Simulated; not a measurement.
# What other settings do to the phonons of GdO (F-43m)

Which inputs matter for the phonons of GdO (F-43m), and which break the run?

Main program and level: unnamed code; DFT PBE, scalar-relativistic, plane waves, norm-conserving pseudopotentials, 4f in core.

**1. The structure**

Symmetry: F-43m, No. 216, cubic system. Conventional cell: a = 5.343 Å, b = 5.343 Å, c = 5.343 Å, α = 90.00°, β = 90.00°, γ = 90.00°. Nearest to Gd lie 4 O at 2.31 Å. Nearest to O lie 4 Gd at 2.31 Å. Farther neighbours and most contacts between anions are not listed.

Coordinates:

```cif
data_structure
_symmetry_space_group_name_H-M 'P 1'
_symmetry_Int_Tables_number 1
_cell_length_a 3.7781
_cell_length_b 3.7781
_cell_length_c 3.7781
_cell_angle_alpha 60.000
_cell_angle_beta 60.000
_cell_angle_gamma 60.000
_cell_volume 38.13
loop_
_atom_site_label
_atom_site_type_symbol
_atom_site_fract_x
_atom_site_fract_y
_atom_site_fract_z
_atom_site_occupancy
Gd1 Gd 0.00000 0.00000 0.00000 1
O2 O 0.25000 0.25000 0.25000 1
```

**2. Linear response at the zone centre**

The cell comes from relaxations at this level that are not shown. The zone centre comes first: it holds the modes that light can see, as far as symmetry allows. No field response is asked, since the mesh shows no gap.

Contents of input.yaml:

```yaml
crystal:
  lattice:
    - [0.0, 2.6714945918, 2.6714945918]
    - [2.6714945918, 0.0, 2.6714945918]
    - [2.6714945918, 2.6714945918, 0.0]
  atoms:
    - { symbol: Gd, position: [0.0, 0.0, 0.0] }
    - { symbol: O, position: [0.25, 0.25, 0.25] }
kpoints:
  mp_grid: { grid: [16, 16, 16] }
hamiltonian:
  xc: pbe
  pseudopotentials:
    kind: nc
    paw: { Gd: "pseudopotentials/pbe/nc/lanthanide_3plus/Gd.nc.paw" }
scf:
  occupations: { method: methfessel_paxton, width: 0.2 }
output:
  eigenvalues: true
phonons:
  method: dfpt
```

Run with:

```
$ dft run input.yaml --threads 8 --pin off --max-ram 14336MiB --backend cpu --events-out ev --progress --plain --runs-dir out
```

Numbers of over 12 decimals in the logs are rounded to 6 here.

The log of the run:

```text
zone centre: on kpoints.mp_grid the ground state, and the responses unless they are solved on pairs of k-points, stand on 349 of the mesh's 4096 k-points, reduced under 8 symmetry operations, with k and −k counted as one. Each operation leaves every solved displacement unchanged or reverses it
Engine: dft, x86_64-unknown-linux-gnu
Pseudopotentials: kind: nc
Pseudopotential: Gd, nc, valence charge 11, recommended cutoff 707.496042 eV (normal), <dir>
Pseudopotential: O, nc, valence charge 6, recommended cutoff 1240 eV (normal), O.nc.paw
Functional definition: PBE
  parameter kappa = 0.804
  parameter beta = 0.066725
  exchange = pbe_x(kappa = kappa, mu = beta*pi^2/3)
  correlation = pbe_c(beta = beta)
Crystal: 2 atoms, lattice volume = 38.132 Å³
Basis set: ecut = 1240 eV, 3767 PW (Γ), exchange–correlation on 90×90×90 points (8 copies of the dense FFT grid, shifted against one another)
Bands: 13, of which v1, the nominal top of the filled ones, is band 9 counted from 1 (8 counted from 0)
Symmetry: 24 space group operations
k-points: 349 of 4096 (irreducible under 8 space group operations, time reversal used)
Non-local potential: Gd, projectors of the file, l = 0: 2, l = 1: 2, l = 2: 2, l = 3: 1
Non-local potential: O, projectors of the file, l = 0: 2, l = 1: 2, l = 2: 1
Initial density: superposition of atomic densities (chi_scale 0.1, normalization cell, long waves kept (reshape's long-wave potential 0.00 eV rms))
Initial wavefunctions: pseudopotential atomic-orbital guess
Functional: x = pbe(κ = 0.804, μ = 0.219515), c = pbe(β = 0.066725)
SCF iter   1: F=—  HF=-1599.441867 eV  |F-HF|=—  |Δ(HF+E_count)|=         —  Δρ=6.73e-2  dr2=1.44e0  ethr=3.10e-3  ⟨swp⟩=6.8  Hψ=34566  notcnv=0
preconditioner: auto → Kerker (q_TF=auto, 2.385 Å⁻¹)  [metal: Δε(μ)=0.017 eV  Ē_g=7.381 eV  σ=0.200 eV  W_gap=0.07  n_scr=14 (ndim 8)  ℏωp=15.9 eV  f_vac=0.000  D(μ)=1.22/eV (n_scr^D=14)]
SCF iter   2: F=—  HF=-1599.167786 eV  |F-HF|=—  |Δ(HF+E_count)|=   2.74e-1  S|Δr|=    0.00e0  Δρ=2.35e-2  dr2=2.76e-1  ethr=3.10e-3  ⟨swp⟩=2.7  Hψ=10935  notcnv=0
SCF iter   3: F=—  HF=-1599.118260 eV  |F-HF|=—  |Δ(HF+E_count)|=   4.95e-2  S|Δr|=    0.00e0  Δρ=1.36e-2  dr2=1.09e-1  ethr=1.62e-3  ⟨swp⟩=1.7  Hψ=6311  notcnv=0
SCF iter   4: F=—  HF=-1599.097555 eV  |F-HF|=—  |Δ(HF+E_count)|=   2.07e-2  S|Δr|=    0.00e0  Δρ=6.02e-3  dr2=2.34e-2  ethr=6.41e-4  ⟨swp⟩=1.9  Hψ=5910  notcnv=0
SCF iter   5: F=—  HF=-1599.093705 eV  |F-HF|=—  |Δ(HF+E_count)|=   3.85e-3  S|Δr|=    0.00e0  Δρ=1.37e-3  dr2=1.25e-3  ethr=1.38e-4  ⟨swp⟩=2.7  Hψ=7557  notcnv=0
SCF iter   6: F=—  HF=-1599.093844 eV  |F-HF|=—  |Δ(HF+E_count)|=   1.39e-4  S|Δr|=    0.00e0  Δρ=2.13e-4  dr2=2.36e-5  ethr=7.38e-6  ⟨swp⟩=2.6  Hψ=7762  notcnv=0
SCF iter   7: F=—  HF=-1599.093855 eV  |F-HF|=—  |Δ(HF+E_count)|=   1.14e-5  S|Δr|=    0.00e0  Δρ=3.87e-5  dr2=5.63e-7  ethr=1.39e-7  ⟨swp⟩=2.4  Hψ=7451  notcnv=0
SCF iter   8: F=—  HF=-1599.093890 eV  |F-HF|=—  |Δ(HF+E_count)|=   3.51e-5  S|Δr|=    0.00e0  Δρ=8.04e-6  dr2=2.74e-8  ethr=3.31e-9  ⟨swp⟩=2.1  Hψ=7477  notcnv=0
SCF iter   9: F=—  HF=-1599.093890 eV  |F-HF|=—  |Δ(HF+E_count)|=   5.49e-9  S|Δr|=    0.00e0  Δρ=2.67e-6  dr2=2.08e-9  ethr=1.61e-10  ⟨swp⟩=2.5  Hψ=8075  notcnv=0
SCF iter  10: F=—  HF=-1599.093890 eV  |F-HF|=—  |Δ(HF+E_count)|=  3.81e-10  S|Δr|=    0.00e0  Δρ=3.78e-7  dr2=4.09e-11  ethr=1.23e-11  ⟨swp⟩=2.4  Hψ=7156  notcnv=0
SCF iter  11: F=-1599.093890 eV  HF=-1599.093890 eV  |F-HF|=2.27e-13  |Δ(HF+E_count)|=  2.27e-11  S|Δr|=    0.00e0  Δρ=4.15e-8  dr2=3.32e-13  ethr=1.00e-12  ⟨swp⟩=8.7  Hψ=27751  notcnv=0
SCF 1 converged in 11 iterations: F = -1599.093890 eV  dr2 = 3.32e-13
DFPT response loops at Γ: preconditioner auto → Kerker (q_TF=auto, 2.385 Å⁻¹) (partly filled bands, converged f_vac=0.000); β = 1.00, the filter's whole step (`scf.mixing.beta` (0.50) is not read by the response loops under this deck's `scf.mixing.preconditioner`; to damp them name `kerker` or `kerker_dos`, under which they read `scf.mixing.beta`, and type it under 1.00, their step now; both keys bind the ground state too); Broyden in place of MSR1
SCF converged after 11 iterations
Stability not checked: this state was not tested for a lower state beside it, because cold or Methfessel-Paxton smearing, or corrected tetrahedra, fill the levels in a way that the test cannot read (fill_not_monotonic; see scf.lower_state_search)
Free energy (F): -1599.093890 eV
Harris-Foulkes:  -1599.093890 eV  (|F-HF|=2.27e-13)
Internal energy: -1599.095680 eV  (E = F + TS)
E sigma→0 (E₀):  -1599.094338 eV
Entropy (-TS):   0.001789 eV (0.895 meV/atom)
Fermi energy:    11.297979 eV
--- Per-component energies (eV) ---
  E_band       = -104.965646
  E_kinetic    = 589.205522
  E_local      = -924.184418  (includes V_loc(G=0)·N_el)
  E_nonlocal   = -38.606645
  E_hartree    = 296.661755
  E_xc         = -409.547205
  E_vxc        = -324.703612  (∫ρ·V_xc dr)
  E_ewald      = -1112.624688
  E_smearing   = 0.001789  (= −TS)
  E_closure    = -0.000000  (closes the sum)
  Σ components = -1599.093890   (vs F -1599.093890, Δ=0.00e0)
--- Band table (eV; the first three rows and the last of 349) ---
  k-point 0: bands = [... 5 lower, 5.3369, 5.3369, 5.3369, 9.3171, 14.1396, 14.1396, 16.1243, 16.1243]
  k-point 1: bands = [... 5 lower, 5.3070, 5.3560, 5.3560, 9.4726, 14.0542, 14.0542, 16.0305, 16.2290]
  k-point 2: bands = [... 5 lower, 5.2492, 5.4094, 5.4094, 9.8912, 13.8718, 13.8718, 15.7869, 16.4582]
  k-point 348: bands = [... 5 lower, 5.6449, 5.7330, 6.5154, 10.8891, 12.1485, 14.8949, 16.0220, 17.3768]
--- Phonons (Γ-DFPT): 2 representative perturbations + reference, on 349 of 4096 k-points (Σ response iterations 6) ---
  k mesh reduced under 8 symmetry operations, with k and −k counted as one. Each operation leaves every solved displacement unchanged or reverses it
  ASR residual: 4.052e-5 → 0.000e0 eV/Å²; symmetrization residual: 1.489e-6 eV/Å²
  ASR residual per site (eV/Å²): 4.05e-5 1.67e-5
  Γ frequencies (cm⁻¹): 0.00 0.00 0.00 217.44 217.44 217.44
  non-analytic LO–TO correction: not included (Born effective charges unavailable; polar crystals: no LO–TO splitting at Γ)
```

Elapsed: 25 s, on 8 threads of Intel Xeon Platinum 8375C at 2.90GHz (Ice Lake), shared host; peak memory 2.5 GiB.

Reading the cycles: dr2 is the Hartree energy of the density residual (eV), the measure of convergence; HF is the Harris–Foulkes estimate of the energy, which meets the free energy F at convergence.

The files freeze the 4f shell of Gd into the core, so its moment is left out.

This step gave:

* volume per atom: 19.07 Å³
* gap on the k-mesh: 0 eV
* sum-rule residual before enforcement: 4.05e-5 eV/Å²
* point group: -43m
* highest optical mode at the zone centre (no LO-TO term): 217.4 cm⁻¹
* lowest optical zone-centre mode: 217.4 cm⁻¹

Patterns of degenerate modes are one choice out of their space. Modes at Γ, with each element's share of the kinetic energy:

| mode | frequency (cm⁻¹) | symmetry | Gd % | O % |
| --- | --- | --- | --- | --- |
| 1 | 0.0 | acoustic | 91 | 9 |
| 2 | 0.0 | acoustic | 91 | 9 |
| 3 | 0.0 | acoustic | 91 | 9 |
| 4 | 217.4 | T2 | 9 | 91 |
| 5 | 217.4 | T2 | 9 | 91 |
| 6 | 217.4 | T2 | 9 | 91 |

Displacements in mode 5 (217.4 cm⁻¹), the largest set to 1:
```
Gd1  0.00 -0.02 -0.10
O2   0.00  0.20  1.00
```

Before it was imposed, the acoustic sum rule was missed by 4.1e-5 eV/Å². Small misses are needed for a sound result but don't prove that mesh and cutoff are converged. The lowest optical mode is real, 217 cm⁻¹.

**3. Response at finite wavevector**

Stability and thermal properties need the whole zone. Linear response on a 4×4×4 q mesh gives force constants as far as a supercell of that size would.

Changes to input.yaml since step 2:

```diff
@@ -21 +21,8 @@
   method: dfpt
+  qmesh: [4, 4, 4]
+  temperatures: { t_max: 1000, t_step: 50 }
+  qpath:
+    path:
+      - [[0.0, 0.0, 0.0], [-0.5, -0.5, 0.0], [-0.375, -0.375, 0.25]]
+      - [[-0.375, 0.0, 0.375], [0.0, 0.0, 0.0], [0.0, 0.0, 0.5], [-0.5, -0.25, 0.25], [-0.5, -0.5, 0.0]]
+    npoints: 10
```

The log of the run:

```text
[...]
Crystal: 2 atoms, lattice volume = 38.132 Å³
Basis set: ecut = 1240 eV, 3767 PW (Γ), exchange–correlation on 90×90×90 points (8 copies of the dense FFT grid, shifted against one another)
Bands: 13, of which v1, the nominal top of the filled ones, is band 9 counted from 1 (8 counted from 0)
Symmetry: 24 space group operations
k-points: 145 of 4096 (time reversal used)
[...]
SCF iter   1: F=—  HF=-1599.441721 eV  |F-HF|=—  |Δ(HF+E_count)|=         —  Δρ=6.73e-2  dr2=1.44e0  ethr=3.10e-3  ⟨swp⟩=6.9  Hψ=14352  notcnv=0
[...]
SCF iter  11: F=-1599.093890 eV  HF=-1599.093890 eV  |F-HF|=2.27e-13  |Δ(HF+E_count)|=  2.39e-11  S|Δr|=    0.00e0  Δρ=4.24e-8  dr2=3.30e-13  ethr=1.00e-12  ⟨swp⟩=8.5  Hψ=11394  notcnv=0
SCF 1 converged in 11 iterations: F = -1599.093890 eV  dr2 = 3.30e-13
phonons: the bands overlap, so this run is a metal and interpolates without the dipole-dipole term. If the crystal is really an insulator or semiconductor, its LO-TO splitting is missing
NSCF: frozen V_eff on 145 k-points
WARN: eigensolver did not converge in 7 slots of this pass, the one above among them; of largest residual over every band (k=24): 1 band(s) unlocked (lowest unlocked band 12, counted from 0; max residual 4.73e-4 eV among the unlocked bands, 4.73e-4 eV over every band); of lowest unlocked band (k=9): band 12
[...]
DFPT response loops at q = (0, 0, 0) (fractional): preconditioner auto → Kerker (q_TF=auto, 2.385 Å⁻¹) (partly filled bands, converged f_vac=0.000); β = 1.00, the filter's whole step (`scf.mixing.beta` (0.50) is not read by the response loops under this deck's `scf.mixing.preconditioner`; to damp them name `kerker` or `kerker_dos`, under which they read `scf.mixing.beta`, and type it under 1.00, their step now; both keys bind the ground state too); Broyden in place of MSR1
[...]
phonons.qmesh, q = [0.0000, 0.2500, -0.5000]: its response loops start from zero, take more passes and end by a threshold: the memory limit or budget leaves too little room for the subspace of the ground state's own states beside the solves, or none could be made (phonons.method)
[...]
SCF converged after 11 iterations
[...]
Free energy (F): -1599.093890 eV
[...]
Internal energy: -1599.095680 eV  (E = F + TS)
E sigma→0 (E₀):  -1599.094338 eV
Entropy (-TS):   0.001789 eV (0.895 meV/atom)
Fermi energy:    11.297979 eV
[...]
--- Band table (eV; the first three rows and the last of 145) ---
  k-point 0: bands = [... 5 lower, 5.3369, 5.3369, 5.3369, 9.3171, 14.1396, 14.1396, 16.1243, 16.1243]
  k-point 1: bands = [... 5 lower, 5.3070, 5.3560, 5.3560, 9.4726, 14.0542, 14.0542, 16.0305, 16.2290]
  k-point 2: bands = [... 5 lower, 5.2492, 5.4094, 5.4094, 9.8912, 13.8718, 13.8718, 15.7869, 16.4582]
  k-point 144: bands = [... 5 lower, 5.6449, 5.7330, 6.5154, 10.8891, 12.1485, 14.8949, 16.0220, 17.3768]
--- Phonons (Γ-DFPT): 2 representative perturbations + reference (Σ response iterations 6) ---
  ASR residual: 3.989e-5 → 0.000e0 eV/Å²; symmetrization residual: 4.280e-7 eV/Å²
  ASR residual per site (eV/Å²): 3.99e-5 7.63e-6
  Γ frequencies (cm⁻¹): 0.00 0.00 0.00 217.44 217.44 217.44
--- Phonons (arbitrary-q DFPT): 8 irreducible q on the 4×4×4 mesh ---
  q = [0.0000, 0.0000, 0.0000] (star 1, of the zone-centre solve; hermiticity 3.39e-7, symmetrization 1.35e-14): -0.00 0.00 0.00 217.44 217.44 217.44
  q = [0.0000, 0.0000, 0.2500] (star 8, 2 solved perturbations on 2176 of 4096 k-point pairs; hermiticity 3.12e-7, symmetrization 4.40e-13, the responses' own estimated error 6.1e-5 eV/Å²): 49.69 49.69 65.29 173.14 215.77 215.77
[...]
q = [0.0000, 0.2500, 0.2500] (star 6, 4 solved perturbations in 3616 linear systems a pass and spin channel, the states on 1160 of 4096 k-point pairs; hermiticity 2.38e-7, symmetrization 1.81e-13, the responses' own estimated error 5.5e-5 eV/Å²): 70.89 70.89 89.58 217.01 233.27 233.27
[...]
sum rule: each row above includes the acoustic sum rule's correction from the zone centre's row sums; it moved no ω² by more than (0.36 cm⁻¹)²
  mesh force constants: q→R imaginary residual 1.25e-18; ASR residual 3.989e-5 → 0.000e0 eV/Å²; symmetrization residual 2.665e-15 eV/Å²
  interpolated dispersion: 62 rows × 6 modes
  density of states and harmonic sums: on the 20×20×20 q-mesh, interpolated from the force constants of a 4×4×4 supercell (no non-analytic term)
  largest difference from the sums on the solved wave vectors: F 2.62e-2 eV, S 2.97e-5 and C_V 4.11e-6 eV/K
  zero-point energy: 0.063286 eV/cell   skipped modes (ω ≤ 0): 48, of them read as no rigid motion or as one in doubt: 45 (1.935e-1 modes/cell left out, lowest -44.26 cm⁻¹)   left out of the sums: 3.23e-2 of the cell's modes: C_V's classical limit lies that fraction below 3 k_B per atom; for a crystal, a wire or a layer, F and S can be off by more, and a phonons.interpolated_qmesh denser along its periods is the remedy for the sampling
```

Run time: 17 min. Hardware: 8 threads; peak memory 13 GiB.

Numbers from this step:

```yaml
sum_rule_residual_before_enforcement: 3.99e-5 eV/Å²
lowest_frequency_on_the_path: -42.26 cm⁻¹
highest_frequency_on_the_path_or_at_a_solved_wavevector: 357.3 cm⁻¹
lowest_mode_on_the_q_mesh_acoustic_modes_at_gamma_apart: -33.48 cm⁻¹
```

Frequencies (cm⁻¹) solved at each irreducible wavevector; negative means imaginary. Frequencies by wavevector, by row:

| q in reciprocal lattice units | star | mode 1 | mode 2 | mode 3 | mode 4 | mode 5 | mode 6 |
| --- | --- | --- | --- | --- | --- | --- | --- |
| 0 0 0 | 1 | 0 | 0 | 0 | 217.4 | 217.4 | 217.4 |
| 0 0 0.25 | 8 | 49.7 | 49.7 | 65.3 | 173.1 | 215.8 | 215.8 |
| 0 0 -0.5 | 4 | 67.2 | 67.2 | 82.1 | 248.5 | 248.5 | 268.6 |
| 0 0.25 0.25 | 6 | 70.9 | 70.9 | 89.6 | 217 | 233.3 | 233.3 |
| 0 0.25 -0.5 | 24 | 42.7 | 83.8 | 138.3 | 258.8 | 269 | 313.1 |
| 0 0.25 -0.25 | 12 | -33.5 | 61.5 | 136.9 | 251.4 | 261.4 | 275.8 |
| 0 -0.5 -0.5 | 3 | 99.2 | 99.2 | 133.8 | 285.4 | 285.4 | 331.3 |
| 0.25 -0.5 -0.25 | 6 | 64.5 | 77.9 | 154.1 | 256.9 | 290 | 357.3 |

Symmetry leaves 8 wavevectors to solve. The lowest mode among them, the acoustic zeros apart, lies at q = (0, 0.25, -0.25) and is imaginary, 33.5i cm⁻¹, so the energy falls along it. Between them the interpolated path dips to 42i cm⁻¹.

**4. Test: finite displacements in the unit cell alone**

The change under test: finite displacements in the unit cell alone. Against the base run the input also has a cap on SCF iterations.

input.yaml, the sections that differ from step 3:

```yaml
scf:
  occupations: { method: methfessel_paxton, width: 0.2 }
  max_iter: 90
phonons:
  method: fd
# crystal, kpoints, hamiltonian, output: as in step 3
```

The log of the run:

```text
Error: invalid value for `phonons.supercell`: required by the finite-displacement method on a deck with neither qmesh nor qpoints — the diagonal repeat sets the real-space truncation of the force constants; set supercell: [n1, n2, n3], or qmesh: [n1, n2, n3] to solve the wavevectors of that mesh each in its own smallest supercell, or method: dfpt for the supercell-free response
```

Run time: 0.02 s. Hardware: 8 threads; peak memory 0.043 GiB.

The program refused the input before any cycle.

The program's message: “Error: invalid value for `phonons.supercell`: required by the finite-displacement method on a deck with neither qmesh nor qpoints — the diagonal repeat sets the real-space truncation of the force cons …”

The fault put into the input: finite displacements without a supercell.

(Part 1 of 2 ends here.)

[Logs are printed without paths, hosts, clocks, repeated set-up lines and the standing remarks that a program may print on its own settings, such as how far it seeks lower states.]

[Hosts, paths, dates, database ids (printed as entryN), source tags and the programs' standing remarks are cut or masked in the printed files.]
